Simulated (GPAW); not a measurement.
Entries from a set of simulations; values are calculated unless marked as measured.

**How the form of the self-energy moves the gap of MgI2 (P-3m1)**

It takes space group P-3m1 (No. 164, trigonal). Conventional cell: a = 4.140 Å, b = 4.140 Å, c = 6.880 Å, α = 90.00°, β = 90.00°, γ = 120.00°. Mg has 6 I at 2.94 Å nearest. Nearest to I lie 3 Mg at 2.94 Å. Farther neighbours and most contacts between anions are not listed.

```xyz
3
Lattice="4.1400 0.0000 0.0000 -2.0700 3.5853 0.0000 0.0000 0.0000 6.8800" Properties=species:S:1:pos:R:3 pbc="T T T"
Mg    0.0000    0.0000    0.0000
I     0.0000    2.3902    1.7200
I     2.0700    1.1951    5.1600
```

```
method                                  : DFT, PBE, plane waves, PAW (and 3 further levels or steps)
program                                 : GPAW 26.7.0
settings of one run                     : cutoff 450 eV, GPAW PAW setups 1.2.1 data release, 3×3×2 k-mesh, nbands 479
cost                                    : 6 runs, 5.3 min in all on 4 MPI ranks of Arm Neoverse V2, shared host (the runs of this entry)
notes                                   : The database entry behind the starting cell has ideal inner coordinates that were not refined. The cell and positions come from the Crystallography Open Database and are kept as given unless a step says otherwise. Limits: no spin-orbit coupling. Bands and cutoff are finite, so the gap is not at the basis limit. The miss can reach some tenths of an eV and take either sign; the mesh is an error of its own. The program warns of a poor linear fit in the extrapolation of some level, so the extrapolated values are rough. The 3×3×2 mesh is coarse for this cell, which bears on the long-range parts of exchange and screening.
G0W0, Godby-Needs plasmon pole          : 5.271 eV
one-shot HSE06                          : 4.650 eV
G0W0, extrapolated in the cutoff        : 5.409 eV
one-shot Hartree-Fock                   : 10.707 eV
G0W0, full frequency, Hilbert transform : 5.300 eV
known limits                            : not at the basis limit; no spin-orbit coupling; coarse k mesh
```

One-shot HSE06: −0.621 eV against G0W0, Godby-Needs plasmon pole. G0W0, extrapolated in the cutoff: +0.137 eV against G0W0, Godby-Needs plasmon pole, at other bands or cutoff, so not like for like.

[Paths, hosts, dates, memory and timing lines, banners, echoed tables and standing remarks are left out of the program output.]

[Logs are printed without paths, hosts, clocks, repeated set-up lines and the standing remarks that a program may print on its own settings, such as how far it seeks lower states.]

[Runs of the session that timed out or met a known fault of the program may be left out.]

[Hosts, paths, dates, database ids (printed as entryN), source tags and the programs' standing remarks are cut or masked in the printed files.]
